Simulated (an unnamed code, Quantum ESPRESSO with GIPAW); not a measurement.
# NaOH: working out the 17O quadrupolar coupling

A plane-wave PAW calculation (PBE, the unnamed code) gives this electric field gradient, in 10²¹ V/m² and Cartesian axes, at one O site of NaOH (atom 3; hydroxyl; 6 neighbours; site symmetry m):

```
     -7.4246        0.0000        2.8673
      0.0000       -6.8478        0.0000
      2.8673        0.0000       14.2724
```

17O has spin 5/2, Q = -0.02558 barn and |γ|/2π = 5.7742 MHz/T. The cell is the P2_1/m form of a database entry, atoms relaxed, static and at 0 K. 

**Task.** Find C_Q, η_Q and ν_Q, and the shift and width of the central transition under fast MAS at 14.1 T and 18.8 T.

1. The tensor is symmetric and traceless. Its eigenvalues, ordered by size, are V_xx = -6.8478, V_yy = -7.7971 and V_zz = 14.6449.

2. η_Q = (V_xx − V_yy)/V_zz = 0.065.

3. C_Q = eQV_zz/h. One unit of 10²¹ V/m² with one barn gives 24.18 MHz, so C_Q = 24.18 × −0.02558 × 14.6449 = -9.058 MHz. A spectrum shows its size, not its sign.

4. ν_Q = 3C_Q/[2I(2I−1)] = 1.359 MHz in size, and P_Q = |C_Q|√(1 + η²/3) = 9.065 MHz.

5. The resonances lie at ν0 = 81.42 and 108.56 MHz, so ν_Q/ν0 is 0.017 at most and second order holds. The centre of gravity moves by δ_Q = −(3/40)(P_Q/ν0)² F × 10⁶ ppm, with F = [I(I+1) − 3/4]/[I²(2I−1)²] = 0.08: -74.4 ppm at 14.1 T and -41.8 ppm at 18.8 T.

6. Summing the second-order term over orientations gives a full width of 163 ppm (13 kHz) and 91.4 ppm (9.9 kHz). In ppm both fall as 1/B²: (14.1/18.8)² = 0.562. The spinning rate must pass the static width for this shape to show cleanly.

The run (unnamed code, SCF and fields at the nuclei, PBE, NaHO, 6 atoms, k-mesh 5×5×3, cutoff 420 eV) took 0.95 s on 2 threads of Arm Neoverse V2, shared host.

[Banner, clock, file and message-heading lines were taken out of the pw.x and gipaw.x logs.]

[Logs are printed without paths, hosts, clocks, repeated set-up lines and the standing remarks that a program may print on its own settings, such as how far it seeks lower states.]

[Hosts, paths, dates, database ids (printed as entryN), source tags and the programs' standing remarks are cut or masked in the printed files.]

[This study's Quantum ESPRESSO runs used a patched development version (8.0dev).]
